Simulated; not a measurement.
# Band gap of GeAs (P-1) from density functionals to GW, part 2 of 2

What gap does each level of theory give for GeAs (P-1), and in what time?

Density functionals, hybrids and G0W0, plane waves, PAW. Known limits of the many-body steps: finite bands, screening cutoff and k mesh; no spin-orbit coupling in G0W0; large ε∞ on the G0W0 mesh; screening cutoff under 40 eV in some runs.

So far. Step 5 (PBE0 on the 4×4×2 mesh): Over mesh and listed points the gap is 1.202 eV, direct, at k = (0.000, -0.500, -0.500). PBE0 against HSE06: 1.202 − 0.658 = +0.544 eV, with the same mesh, files and cutoff, and both edges at the same k points. Step 6 (G0W0@LDA, 4×4×2 mesh, 878 empty bands, screening to 130 …): Over 13 of 20 irreducible mesh points the G0W0 gap is 0.502 eV, direct, at k = (0.000, -0.500, -0.500). The LDA gap of this run on the mesh is 0.165 eV.

In doubt: masses and optical values from hybrid runs of this build are listed as unsure (step 7), which bears on the screening that GW takes from such a start; the program warns that the response may not be converged on this k-mesh (in some of the runs), which bears on dielectric and field responses.

### 7. G0W0@HSE06, 4×4×2 mesh, 408 empty bands, screening to 78 eV

This step: G0W0 on HSE06, plane waves, PAW.

The input, input.yaml:

```yaml
crystal:
  lattice:
    - [3.809960537, 0.001389526, -0.0012181437]
    - [1.9021475307, 7.4185883367, -0.3943153868]
    - [0.0023216536, 1.8711395419, 9.1323759766]
  atoms:
    - { symbol: Ge, position: [0.2510184794, 0.4978583377, 0.2149353356] }
    - { symbol: Ge, position: [0.7489815206, 0.5021416623, 0.7850646644] }
    - { symbol: Ge, position: [0.3758913918, 0.2482705518, 0.0734264158] }
    - { symbol: Ge, position: [0.6241086082, 0.7517294482, 0.9265735842] }
    - { symbol: Ge, position: [0.9307196347, 0.1385984007, 0.4108530784] }
    - { symbol: Ge, position: [0.0692803653, 0.8614015993, 0.5891469216] }
    - { symbol: As, position: [0.6460427981, 0.7077281778, 0.191331586] }
    - { symbol: As, position: [0.3539572019, 0.2922718222, 0.808668414] }
    - { symbol: As, position: [0.972992444, 0.0541104297, 0.1624129269] }
    - { symbol: As, position: [0.027007556, 0.9458895703, 0.8375870731] }
    - { symbol: As, position: [0.3346671312, 0.3307145391, 0.460748272] }
    - { symbol: As, position: [0.6653328688, 0.6692854609, 0.539251728] }
kpoints:
  mp_grid: { grid: [4, 4, 2] }
hamiltonian:
  xc: hse06
scf:
  occupations: { method: fixed }
gw:
  n_empty_bands: 408
  ecut_chi: 78
  qp_bands: [v4, c4]
  qp_kpoints: band_edges
  screening: { model: contour_deformation }
```

The run is started by

```sh
> dft run input.yaml --threads 3 --pin off --max-ram 92160MiB --backend cuda --events-out ev --progress --plain --runs-dir out --devices 1 --max-vram 13GiB
```

Numbers of over 12 decimals in the logs are rounded to 6 here.

The program printed:

```text
GPUs: using 1 of 1 available (devices: 1).
[...]
GPU FFT provider: cuFFT
GPU libraries: cuBLAS 13.8.2, cuFFT 12.4.0, cuSOLVER 12.3.4
Crystal: 12 atoms, lattice volume = 260.905 Å³
Basis set: ecut = 420 eV, 5125 PW (Γ)
Bands: 105, of which v1, the nominal top of the filled ones, is band 87 counted from 1 (86 counted from 0)
Symmetry: 2 space group operations
[...]
k-points: 20 of 32
[...]
0    90     11.9041    -9.7249    -3.8237   -13.6562  0.7771    12.0118    12.0116  root
     0    91     12.2264    -9.6267    -3.8092   -13.5102  0.7721    12.3007    12.3006  root
[...]
19    88     10.4186    -9.3685    -3.3337   -12.7877  0.7954    10.5041    10.5040  root
    19    89     10.7411    -9.0825    -3.3808   -12.5164  0.7931    10.7943    10.7942  root
    19    90     10.7481    -9.9439    -3.3729   -13.4479  0.7893    10.8794    10.8791  root
    19    91     11.7055    -7.6558    -3.7276   -11.3137  0.7882    11.6359    11.6358  root
[key lines of the parts left out:]
Free energy (F): -54918.894964 eV
Fermi energy:    9.575362 eV
```

It took 4.7 min on 1 × NVIDIA H100 80GB HBM3 (shared by 6 runs) with 3 threads of AMD EPYC 7R13 (Zen 3), shared host; peak memory 4.2 GiB.

This step gave:

```yaml
bands_summed: 495
rpa_eps_infinity_on_this_mesh_eigenvalues: 15.29, 15.35, 23.28
plane_waves_in_the_screening_matrix: 419
g0w0_gap_over_the_corrected_points: 0.7303 eV
k_of_the_valence_top: 0, -0.5, -0.5
k_of_the_conduction_bottom: 0, -0.5, -0.5
starting_gap_on_the_mesh: 0.6583 eV
z_at_the_valence_top: 0.7879
z_at_the_conduction_bottom: 0.7951
least_direct_g0w0_gap_over_the_corrected_points: 0.7303 eV
```

Over 13 of 20 irreducible mesh points the G0W0 gap is 0.730 eV, direct, at k = (0.000, -0.500, -0.500). The HSE06 gap of this run on the mesh is 0.658 eV. The two states that bound the G0W0 gap lie that far apart at the start, so the correction of the gap is 0.730 − 0.658 = +0.072 eV. G0W0@HSE06 against G0W0@LDA with 495 bands (a further run, in the table below): 0.730 − 0.480 = +0.250 eV, with the same mesh, files and cutoffs, and both edges at the same k points.

### 8. The ladder

Each gap is the least one over the points named; times are wall times on shared hosts, not benchmarks. A G0W0 time includes the run's own self-consistent start. Runs with listed points see these and the mesh alone, so an edge that moves elsewhere is missed. Rows marked * are further runs, not shown as steps, whose inputs differ from the G0W0 step on the same start in the columns given; solver thresholds can differ too.

```csv
level,mesh,"files, cutoff","bands summed, screening",points,gap (eV),valence top,conduction bottom,least direct gap (eV),time
LDA,6×6×4,"soft_2 PAW, 420 eV",-,mesh and path,0.161,"(0.000, -0.500, -0.500)","(0.000, -0.500, -0.500)",0.161,21 s
LDA+SOC,6×6×4,"soft_2 PAW, 420 eV",-,mesh and listed points,0.155,"(0.000, -0.500, -0.500)","(0.000, -0.500, -0.500)",0.155,29 s
HSE06,4×4×2,"soft_2 PAW, 420 eV",-,mesh and listed points,0.658,"(0.000, -0.500, -0.500)","(0.000, -0.500, -0.500)",0.658,98 s
PBE0,4×4×2,"soft_2 PAW, 420 eV",-,mesh and listed points,1.202,"(0.000, -0.500, -0.500)","(0.000, -0.500, -0.500)",1.202,1.7 min
G0W0@LDA*,4×4×2,"soft_2 PAW, 420 eV","231, 39 eV",14 of 20 irreducible mesh points,0.395,"(0.000, -0.500, -0.500)","(0.000, -0.500, -0.500)",0.395,37 s
G0W0@LDA*,4×4×2,"soft_2 PAW, 420 eV","495, 78 eV",13 of 20 irreducible mesh points,0.480,"(0.000, -0.500, -0.500)","(0.000, -0.500, -0.500)",0.480,72 s
G0W0@LDA,4×4×2,"soft_2 PAW, 420 eV","965, 130 eV",13 of 20 irreducible mesh points,0.502,"(0.000, -0.500, -0.500)","(0.000, -0.500, -0.500)",0.502,3.7 min
G0W0@HSE06,4×4×2,"soft_2 PAW, 420 eV","495, 78 eV",13 of 20 irreducible mesh points,0.730,"(0.000, -0.500, -0.500)","(0.000, -0.500, -0.500)",0.730,4.7 min
```

### 9. Summary of results

```
LDA, over mesh and path                                            : 0.161 eV
LDA+SOC, over mesh and listed points                               : 0.155 eV
HSE06, over mesh and listed points                                 : 0.658 eV
PBE0, over mesh and listed points                                  : 1.202 eV
G0W0@LDA (965 bands, 4×4×2), over 13 of 20 irreducible mesh points : 0.502 eV
G0W0@HSE06, over 13 of 20 irreducible mesh points                  : 0.730 eV
known limits                                                       : finite bands, screening cutoff and k mesh; no spin-orbit coupling in G0W0; large ε∞ on the G0W0 mesh; screening cutoff under 40 eV in some runs
```

**Reading.** The rows run from 0.155 eV (LDA+SOC) to 1.202 eV (PBE0). They differ in mesh, bands and screening cutoff of G0W0 and the points over which the gap was sought as well as in level, so only pairs that share these are like for like. LDA+SOC against LDA: 0.155 − 0.161 = −0.006 eV, with the same mesh, set of files (read in its fully relativistic form for the spin-orbit run) and cutoff, and both edges at the same k points. The spin-orbit run sees mesh and listed points alone, so its gap is an upper bound: the coupling can move an edge off these points, and the change over the zone, its sign included where it is small, is not known. PBE0 against HSE06: 1.202 − 0.658 = +0.544 eV, with the same mesh, files and cutoff, and both edges at the same k points. G0W0@HSE06 against G0W0@LDA with 495 bands: 0.730 − 0.480 = +0.250 eV, with the same mesh, files and cutoffs, and both edges at the same k points. G0W0@LDA (965 bands, 4×4×2) moves the gap of its own start on the mesh by 0.502 − 0.165 = +0.337 eV, between the same two levels. Both edges that LDA shows over mesh and path lie at k points where levels were corrected. Levels at other points were not corrected, so a lower G0W0 gap elsewhere in the zone is not ruled out. G0W0@HSE06 moves the gap of its own start on the mesh by 0.730 − 0.658 = +0.072 eV, between the same two levels. Both edges that HSE06 shows over mesh and listed points lie at k points where levels were corrected. Levels at other points were not corrected, so a lower G0W0 gap elsewhere in the zone is not ruled out. What spin-orbit coupling does to the G0W0 levels was not computed, so no sum with the G0W0 gap is formed. For G0W0@LDA: from 231 bands and 39 eV to 965 bands and 130 eV the gap moves by 0.502 − 0.395 = +0.107 eV (rung by rung 0.395, 0.480, 0.502 eV); bands and screening cutoff rise together, so their parts are not told apart. A line in one over the bands through the two highest rungs gives 0.502 + (0.502 − 0.480) × 495 / (965 − 495) = 0.525 eV, and through the pair below 0.480 + (0.480 − 0.395) × 231 / (495 − 231) = 0.554 eV. The two agree within 0.03 eV and the same two states bound the gap in each rung, so 0.525 eV is taken as an estimate of the limit on this mesh. The other G0W0 rows are shown at one basis each (495 bands), so their distance from the limit is not known here. For G0W0@LDA (965 bands, 4×4×2): the program marks 42 of the 104 corrected levels as in doubt (Σc rises), neither edge state among them. The G0W0 runs are scalar-relativistic. The largest eigenvalue of the RPA ε∞ is large: 231 in G0W0@LDA (4×4×2, 965 bands), 236 in G0W0@LDA (4×4×2, 231 bands) and 231 in G0W0@LDA (4×4×2, 495 bands). A perturbation-theory run of this series on LDA, not shown as a step (6×6×2 (response on 672 points) mesh, soft_2 PAW), gives 22.7, 24.3 and 26.9 (stated error 24.0), so a mesh with so large a value overstates the long-range screening, which bears on the G0W0 gap by an amount not known here. No pair of G0W0 runs that differ in the mesh alone is shown (4×4×2 is a supercell whose nearest images lie 15 Å apart), so the error from the mesh is not known here. G0W0@LDA runs of this series with other atomic data on the same mesh, not shown as steps, give 0.482 eV (hard PAW, 820 eV, 495 bands, screening to 78 eV; the table's row with the same empty bands and screening cutoff has 0.480 eV); where bands and cutoffs differ too, the part of the files is not isolated. A screening cutoff under 40 eV is crude: G0W0@LDA with 231 bands at 39 eV.

[Paths, hosts, dates, memory and timing lines, banners, echoed tables and standing remarks are left out of the program output.]

[Logs are printed without paths, hosts, clocks, repeated set-up lines and the standing remarks that a program may print on its own settings, such as how far it seeks lower states.]

[Runs of the session that timed out or met a known fault of the program may be left out.]

[Cells called generated may have been cut or substituted from an entry of the Crystallography Open Database or the Materials Project.]

[Hosts, paths, dates, database ids (printed as entryN), source tags and the programs' standing remarks are cut or masked in the printed files.]

[Where an RPA ε∞ is given, it is that of the G0W0 mesh and is not shown converged in it. Names of k-points follow the symmetry that the program found, which can be lower than the space group named. Band edges on a path are those of the sampled points; other points can move an edge, and change direct to indirect where valleys lie close.]

[Hybrid gaps are those of their k-mesh and are not shown converged in it.]
